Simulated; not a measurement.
## Charge state −1 of K_i (8-fold void) in KF (Fm-3m)

Aim: the structure, spin and electronic states of K_i (8-fold void) in KF (Fm-3m) with charge −1. The model is a cell of 54 host atoms with 1 K put in.

Program: an electronic-structure code. Level of theory: plane-wave PAW DFT, PBEsol and HSE06; relaxation and single points of a defect supercell at fixed charge in a uniform background. Results are calculated unless marked as measured.

## 1. Starting point

The cell holds 55 atoms: 28 K and 27 F. Cell: a = 11.262 Å, b = 11.262 Å, c = 11.262 Å, α = 60.0°, β = 60.0°, γ = 60.0°. It derives from KF (space group Fm-3m). Nearest the centre at fractional (0.750, 0.750, 0.083): K55 at 0.00 Å, F54 at 2.30 Å, K49 at 2.30 Å, F32 at 2.30 Å, F44 at 2.30 Å, K13 at 2.30 Å, K37 at 2.30 Å, K51 at 2.30 Å. The cell carries charge −1.

Coordinates:

```xyz
55
Lattice="0.0000 7.9632 7.9632 7.9632 0.0000 7.9632 7.9632 7.9632 0.0000" Properties=species:S:1:pos:R:3 pbc="T T T"
K     0.0000    0.0000    0.0000
F     2.6544    2.6544    2.6544
K     2.6544    2.6544    0.0000
F     5.3088    5.3088    2.6544
K     5.3088    5.3088    0.0000
F     7.9632    7.9632    2.6544
K     2.6544    0.0000    2.6544
F     5.3088    2.6544    5.3088
K     5.3088    2.6544    2.6544
F     7.9632    5.3088    5.3088
K     7.9632    5.3088    2.6544
F    10.6177    7.9632    5.3088
K     5.3088    0.0000    5.3088
F     7.9632    2.6544    7.9632
K     7.9632    2.6544    5.3088
F    10.6177    5.3088    7.9632
K    10.6177    5.3088    5.3088
F    13.2721    7.9632    7.9632
K     0.0000    2.6544    2.6544
F     2.6544    5.3088    5.3088
K     2.6544    5.3088    2.6544
F     5.3088    7.9632    5.3088
K     5.3088    7.9632    2.6544
F     7.9632   10.6177    5.3088
K     2.6544    2.6544    5.3088
F     5.3088    5.3088    7.9632
K     5.3088    5.3088    5.3088
F     7.9632    7.9632    7.9632
K     7.9632    7.9632    5.3088
F    10.6177   10.6177    7.9632
K     5.3088    2.6544    7.9632
F     7.9632    5.3088   10.6177
K     7.9632    5.3088    7.9632
F    10.6177    7.9632   10.6177
K    10.6177    7.9632    7.9632
F    13.2721   10.6177   10.6177
K     0.0000    5.3088    5.3088
F     2.6544    7.9632    7.9632
K     2.6544    7.9632    5.3088
F     5.3088   10.6177    7.9632
K     5.3088   10.6177    5.3088
F     7.9632   13.2721    7.9632
K     2.6544    5.3088    7.9632
F     5.3088    7.9632   10.6177
K     5.3088    7.9632    7.9632
F     7.9632   10.6177   10.6177
K     7.9632   10.6177    7.9632
F    10.6177   13.2721   10.6177
K     5.3088    5.3088   10.6177
F     7.9632    7.9632   13.2721
K     7.9632    7.9632   10.6177
F    10.6177   10.6177   13.2721
K    10.6177   10.6177   10.6177
F    13.2721   13.2721   13.2721
K     6.6360    6.6360   11.9449
```

Screening for the image-charge correction: ε∞ = 2.02, ε0 = 6.21, from a response run on this crystal (DFPT, PBEsol) at that run's own cell.

The cell's shortest repeat is 11.3 Å.

## 2. Geometry, PBEsol

Each atom starts 0.05 Å or so off its site in a random direction: a symmetric start keeps its symmetry, and would miss off-centre moves and Jahn–Teller distortions. Forces are taken at one point at (¼, ¼, ¼). The cell holds 1 electron more than the neutral one, with a uniform background that keeps it neutral on the whole.

qm1.relax/input.yaml

```yaml
crystal:
  lattice:
    - [0.0, 2.6544134, 2.6544134]
    - [2.6544134, 0.0, 2.6544134]
    - [2.6544134, 2.6544134, 0.0]
  atoms:
    - { symbol: K, position: [0.0, 0.0, 0.0] }
    - { symbol: F, position: [0.5, 0.5, 0.5] }
  supercell: [3, 3, 3]
  defects: [{ interstitial: { symbol: K, position: [0.75, 0.75, 0.083333] } }]
total_charge: -1
basis:
  ecutwfc: 420
  xc_grid: 2
hamiltonian:
  xc: pbesol
  pseudopotentials: { kind: paw, paw: { folder: soft_1 }, xc_functional: pbe }
kpoints:
  mp_grid: { grid: [1, 1, 1], shift: [0.25, 0.25, 0.25] }
scf:
  occupations: { method: fixed }
  max_iter: 60
output:
  forces: true
  charged_corrections:
    epsilon: 2.02
    static_epsilon: 6.21
    defect_position: [0.75, 0.75, 0.083333]
relax:
  f_tol: 0.02
  max_steps: 60
  random_displacement: { amplitude: 0.05, seed: 7738 }
checkpoint:
  write: "../qm1.relax.run"
  compress: false
  write_wavefunctions: true
  write_every: 100000
```

Run with:

```
$ dft run input.yaml --threads 4 --pin off --max-ram 14131MiB --backend cpu --events-out ev --progress --plain --runs-dir out
```

Numbers of over 12 decimals in the logs are rounded to 6 here.

The log of the run:

```text
[... repeated set-up lines and file paths are left out, and long positions are rounded to six places ...]
Engine: dft, aarch64-unknown-linux-gnu
Pseudopotentials: kind: paw
Pseudopotential: K, paw, valence charge 9, recommended cutoff 420 eV (normal), soft_1/K.paw
Pseudopotential: F, paw, valence charge 7, recommended cutoff 420 eV (normal), soft_1/F.paw
Functional definition: PBEsol
  exchange = pbesol_x
  correlation = pbesol_c
Crystal: 55 atoms, lattice volume = 1009.949 Å³
Basis set: ecut = 420 eV, 19795 PW (Γ), exchange–correlation on 160×160×160 points (8 copies of the dense FFT grid, shifted against one another)
Bands: 276, of which v1, the nominal top of the filled ones, is band 221 counted from 1 (220 counted from 0)
Symmetry: 1 space group operations
k-points: 1
Non-local potential: K, projectors of the file, l = 0: 3, l = 1: 2, l = 2: 2
Non-local potential: F, projectors of the file, l = 0: 2, l = 1: 2, l = 2: 1
PAW form: soft (Blöchl's): semilocal exchange-correlation on the pseudo side does not see the compensation charge
PAW frozen core: K, regenerated for the run's functional, and the local potential with it (the file was generated under x = pbe(κ = 0.804, μ = 0.219515), c = pbe(β = 0.066725))
PAW frozen core: F, regenerated for the run's functional, and the local potential with it (the file was generated under x = pbe(κ = 0.804, μ = 0.219515), c = pbe(β = 0.066725))
PAW one-centre angular grid: K, 110 points (default); XC on 64 Gauss nodes
PAW one-centre angular grid: F, 110 points (default); XC on 64 Gauss nodes
Initial density: superposition of atomic densities (chi_scale 0.1, normalization cell, long waves kept (reshape's long-wave potential 0.35 eV rms))
Initial wavefunctions: pseudopotential atomic-orbital guess
Functional: x = pbesol(κ = 0.804, μ = 0.123457), c = pbesol(β = 0.046)
SCF iter   1: F=—  HF=-64229.454435 eV  |F-HF|=—  |Δ(HF+E_count)|=         —  Δρ=2.39e-1  dr2=5.69e2  ethr=3.10e-3  ⟨swp⟩=8.0  Hψ=1004  notcnv=0  defer=50
preconditioner: auto → Resta (q_TF=auto, 2.377 Å⁻¹)  ε∞=3.4  [insulator: Δε(μ)=0.018 eV  Ē_g=14.727 eV  n_scr=258 (ndim 8)  ℏωp=22.8 eV  f_vac=0.000  ε∞_Penn≈3.4]
SCF iter   2: F=—  HF=-64139.008902 eV  |F-HF|=—  |Δ(HF+E_count)|=    9.04e1  Δρ=1.23e-1  dr2=8.38e1  ethr=3.10e-3  ⟨swp⟩=6.0  Hψ=618  notcnv=0  defer=53
SCF iter   3: F=—  HF=-64117.909902 eV  |F-HF|=—  |Δ(HF+E_count)|=    2.11e1  Δρ=2.88e-2  dr2=6.77e0  ethr=3.10e-3  ⟨swp⟩=3.0  Hψ=495  notcnv=0  defer=54
SCF iter   4: F=—  HF=-64116.835953 eV  |F-HF|=—  |Δ(HF+E_count)|=    1.07e0  Δρ=7.05e-3  dr2=5.98e-1  ethr=1.53e-3  ⟨swp⟩=5.0  Hψ=482  notcnv=0  defer=53
SCF iter   5: F=—  HF=-64116.892355 eV  |F-HF|=—  |Δ(HF+E_count)|=   5.64e-2  Δρ=2.86e-3  dr2=7.62e-2  ethr=1.35e-4  ⟨swp⟩=3.0  Hψ=595  notcnv=0  defer=53
SCF iter   6: F=—  HF=-64116.921866 eV  |F-HF|=—  |Δ(HF+E_count)|=   2.95e-2  Δρ=2.64e-3  dr2=4.78e-2  ethr=1.72e-5  ⟨swp⟩=4.0  Hψ=421  notcnv=0  defer=53
SCF iter   7: F=—  HF=-64116.914496 eV  |F-HF|=—  |Δ(HF+E_count)|=   7.37e-3  Δρ=4.71e-4  dr2=3.18e-3  ethr=1.08e-5  ⟨swp⟩=3.0  Hψ=413  notcnv=0  defer=53
SCF iter   8: F=—  HF=-64116.917526 eV  |F-HF|=—  |Δ(HF+E_count)|=   3.03e-3  Δρ=8.22e-5  dr2=1.21e-4  ethr=7.20e-7  ⟨swp⟩=4.0  Hψ=466  notcnv=0  defer=53
SCF iter   9: F=—  HF=-64116.917552 eV  |F-HF|=—  |Δ(HF+E_count)|=   2.62e-5  Δρ=5.10e-5  dr2=2.15e-5  ethr=2.73e-8  ⟨swp⟩=3.0  Hψ=447  notcnv=0  defer=53
SCF iter  10: F=-64116.917546 eV  HF=-64116.917550 eV  |F-HF|=4.23e-6  |Δ(HF+E_count)|=   1.93e-6  Δρ=3.01e-5  dr2=5.69e-6  ethr=2.26e-9  ⟨swp⟩=5.0  Hψ=805  notcnv=0
SCF 1 converged in 10 iterations: F = -64116.917546 eV  dr2 = 5.69e-6
  greatest PAW one-centre occupation: 0.989 electrons in one spin orbital (limit 2), on the K atom at site 54 (counted from 0), in its partial waves of l = 0
relax step   1: F+E_penalty+E_count = -64116.91754569 eV  Δ(F+E_penalty+E_count) = +0.000e0 eV  max|allowed force component| = 3.123e0 eV/Å  Δτ_max = 0.0000 Å  (10 SCF iters, dr2 threshold 1.00e-5 eV, accepted)
[... the SCF cycles and remarks between the steps are left out from here to the last step ...]
relax step   2: F+E_penalty+E_count = -64119.44461302 eV  Δ(F+E_penalty+E_count) = -2.527e0 eV  max|allowed force component| = 1.303e0 eV/Å  Δτ_max = 0.1967 Å  (6 SCF iters, dr2 threshold 1.00e-4 eV, accepted)
relax step   3: F+E_penalty+E_count = -64120.48343407 eV  Δ(F+E_penalty+E_count) = -1.039e0 eV  max|allowed force component| = 4.161e-1 eV/Å  Δτ_max = 0.2000 Å  (6 SCF iters, dr2 threshold 1.00e-4 eV, accepted)
relax step   4: F+E_penalty+E_count = -64120.65778011 eV  Δ(F+E_penalty+E_count) = -1.743e-1 eV  max|allowed force component| = 1.707e-2 eV/Å  Δτ_max = 0.1502 Å  (6 SCF iters, dr2 threshold 1.77e-5 eV, accepted)
iter 1 solved again at ethr=1.31e-9 eV; its pass at ethr=3.10e-3 eV (dr2=5.78e-6 eV) is discarded
SCF iter   1: F=—  HF=-64120.657754 eV  |F-HF|=—  |Δ(HF+E_count)|=         —  Δρ=2.41e-5  dr2=5.78e-6  ethr=1.31e-9  ⟨swp⟩=1.0  Hψ=673  notcnv=0  defer=53
SCF iter   2: F=—  HF=-64120.657780 eV  |F-HF|=—  |Δ(HF+E_count)|=   2.58e-5  Δρ=1.38e-5  dr2=2.60e-6  ethr=1.31e-9  ⟨swp⟩=2.0  Hψ=448  notcnv=0  defer=53
SCF iter   3: F=—  HF=-64120.657781 eV  |F-HF|=—  |Δ(HF+E_count)|=   1.78e-6  Δρ=1.19e-5  dr2=1.02e-6  ethr=5.87e-10  ⟨swp⟩=3.0  Hψ=414  notcnv=0  defer=53
SCF iter   4: F=-64120.657781 eV  HF=-64120.657781 eV  |F-HF|=7.86e-9  |Δ(HF+E_count)|=   2.80e-8  Δρ=1.78e-6  dr2=1.86e-8  ethr=2.26e-11  ⟨swp⟩=3.0  Hψ=921  notcnv=0
SCF 5 converged in 4 iterations: F = -64120.657781 eV  dr2 = 1.86e-8
relax step   5: F+E_penalty+E_count = -64120.65778139 eV  Δ(F+E_penalty+E_count) = -1.279e-6 eV  max|allowed force component| = 1.698e-2 eV/Å  Δτ_max = 0.0000 Å  (4 SCF iters, accepted)
NSCF: frozen V_eff on 1 k-points
the band table was solved once a step of the walk had ended and its energy, with any forces and stress, was formed, with the checks that follow a solve (1205 applications of the Hamiltonian). They found nothing against the state; [...]
SCF converged after 4 iterations
Free energy (F): -64120.657781 eV
Harris-Foulkes:  -64120.657781 eV  (|F-HF|=7.86e-9)
Internal energy: -64120.657781 eV  (E = F + TS)
E sigma→0 (E₀):  -64120.657781 eV
Fermi energy:    7.893082 eV
--- Per-component energies (eV) ---
  E_band       = -3326.890320
  E_kinetic    = 12512.135061
  E_local      = -30114.006829  (includes V_loc(G=0)·N_el)
  E_nonlocal   = 2743.872316
  E_hartree    = 10809.863917
  E_xc         = -5835.784981
  E_vxc        = -7296.997009  (∫ρ·V_xc dr)
  E_paw        = -26681.060038  (= ΣΔE_a)
  E_vpaw       = -2791.642634  (= ΣTr[D̂ρ^β])
  E_aug_tail   = 0.018670  (compensation charges beyond the density's cutoff)
  E_ewald      = -27559.862637
  E_core_change = 4.166740  (= ΣΔE_core)
  E_smearing   = -0.000000  (= −TS)
  E_closure    = -0.000000  (closes the sum)
  E_deformation_potential = -13.448881  (in the stress; not in F)
  Σ components = -64120.657781   (vs F -64120.657781, Δ=0.00e0)
--- Forces (eV/Å), atoms counted from 1 ---
  atom   1  K     -0.00725925    -0.00671153    -0.00243245
  atom   2  F     -0.00082849    -0.00238046    -0.00875843
  [... 10 atoms left out ...]
  atom  13  K     -0.00648255     0.00135616     0.00693616
  [... 18 atoms left out ...]
  atom  32  F      0.00311725    -0.01485224    -0.01351029
  [... 4 atoms left out ...]
  atom  37  K      0.00039309    -0.00379935     0.00526631
  [... 6 atoms left out ...]
  atom  44  F     -0.01491542     0.00571347    -0.01507016
  [... 3 atoms left out ...]
  atom  48  F      0.00446199     0.00083727     0.00282089
  atom  49  K     -0.00663506    -0.00402998    -0.00027273
  atom  50  F      0.01151948     0.00950693     0.01185438
  atom  51  K      0.00284076     0.01037710    -0.01009860
  [... 2 atoms left out ...]
  atom  54  F     -0.01697558    -0.01389736     0.00042597
  atom  55  K      0.00109216     0.00357877     0.00877698
  max |Σ_I F_I| component: 1.02e-5 eV/Å
--- Charged-cell corrections in eV (Makov–Payne, q = -1.000 e, ε = 6.210) ---
  F (periodic)     = -64120.657781  (uncorrected; the corrections below are reported, never added to it)
  E_corr1          = +0.333762  (monopole, q²α_M/2εL)
  F Makov-Payne    = -64120.324020  (F + E_corr1; no measured alignment; for a localised charge, not one spread in a band: unchecked)
  no potential alignment in this run, which stands beside a crystal: run the host's input off dft write-host-input, and read the two finished runs by dft place-levels (neither reads a slab, a wire or a sheet, whose cell leaves a vacuum)
--- Band table (eV) ---
  k-point 0: bands = ["-24.9950", "-24.6853", "-24.6731", "-24.6711", [... 268 left out ...] "12.2425", "12.4277", "12.4288", "12.5064"]
--- Relaxed structure (5 steps of the walk, 5 accepted, 0 SCFs on fresh bases) ---
  F+E_penalty+E_count = -64120.65778139 eV   max|allowed force component| = 1.698e-2 eV/Å
  atoms:
    - { symbol: K, position: [0.001828, 0.001905, 1.6178550597846118e-5] }
    - { symbol: F, position: [0.167278, 0.167304, 0.166349] }
    [... 10 atoms left out ...]
    - { symbol: K, position: [0.055130, 0.647920, -0.018311] }
    [... 18 atoms left out ...]
    - { symbol: F, position: [0.491627, 0.836211, 0.170380] }
    [... 4 atoms left out ...]
    - { symbol: K, position: [0.647794, 0.055597, -0.017873] }
    [... 6 atoms left out ...]
    - { symbol: F, position: [0.836065, 0.492143, 0.168404] }
    [... 3 atoms left out ...]
    - { symbol: F, position: [0.836058, 0.495284, 0.829033] }
    - { symbol: K, position: [0.649044, 0.648295, -0.017351] }
    - { symbol: F, position: [0.835461, 0.836510, 0.170941] }
    - { symbol: K, position: [0.647783, 0.649638, 0.388377] }
    [... 2 atoms left out ...]
    - { symbol: F, position: [0.836116, 0.836305, 0.825138] }
    - { symbol: K, position: [0.750229, 0.750754, 0.083653] }
```

Elapsed: 55 s, on 4 threads of Arm Neoverse V2, shared host; peak memory 1.8 GiB; 3.5 min of CPU time.

The steps of the relaxation:

```tsv
step	energy less that of the first step (eV)	largest force component (eV/Å)
1	0.0000	3.1229
2	-2.5271	1.3026
3	-3.5659	0.4161
4	-3.7402	0.0171
5	-3.7402	0.0170
```

The atoms that moved most (Å, from the sites as typed, ahead of the random displacement, the mean shift of all atoms taken out):

```tsv
atom	dx	dy	dz	length
K37	0.296	-0.295	0.292	0.510
K13	-0.299	0.291	0.289	0.508
K51	0.298	0.286	-0.287	0.503
K49	-0.289	-0.281	-0.287	0.495
F34	0.082	0.016	-0.015	0.085
F50	0.055	0.049	0.042	0.084
F12	-0.080	0.013	0.011	0.082
F20	0.077	-0.013	0.016	0.079
```

The largest force component ends at 0.0170 eV/Å, within the tolerance of 0.02 eV/Å. The energy fell by 3.74 eV, counted from the randomly displaced start.

Neighbours of K55 at the end:

```tsv
atom	distance (Å)
F50	2.375
F54	2.377
F32	2.378
F44	2.378
K49	2.801
K51	2.802
K37	2.803
K13	2.804
```

(Continued in part 2 of 2.)

[Logs are printed without paths, hosts, clocks, repeated set-up lines and the standing remarks that a program may print on its own settings, such as how far it seeks lower states.]

[Hosts, paths, dates, database ids (printed as entryN), source tags and the programs' standing remarks are cut or masked in the printed files.]

[A defect's name tells the site on which it was built; relaxed atoms can leave that site.]

[For some hosts the program warned that the k-mesh of the response run may be too coarse for force constants and the static dielectric constant; such warnings are not shown here.]
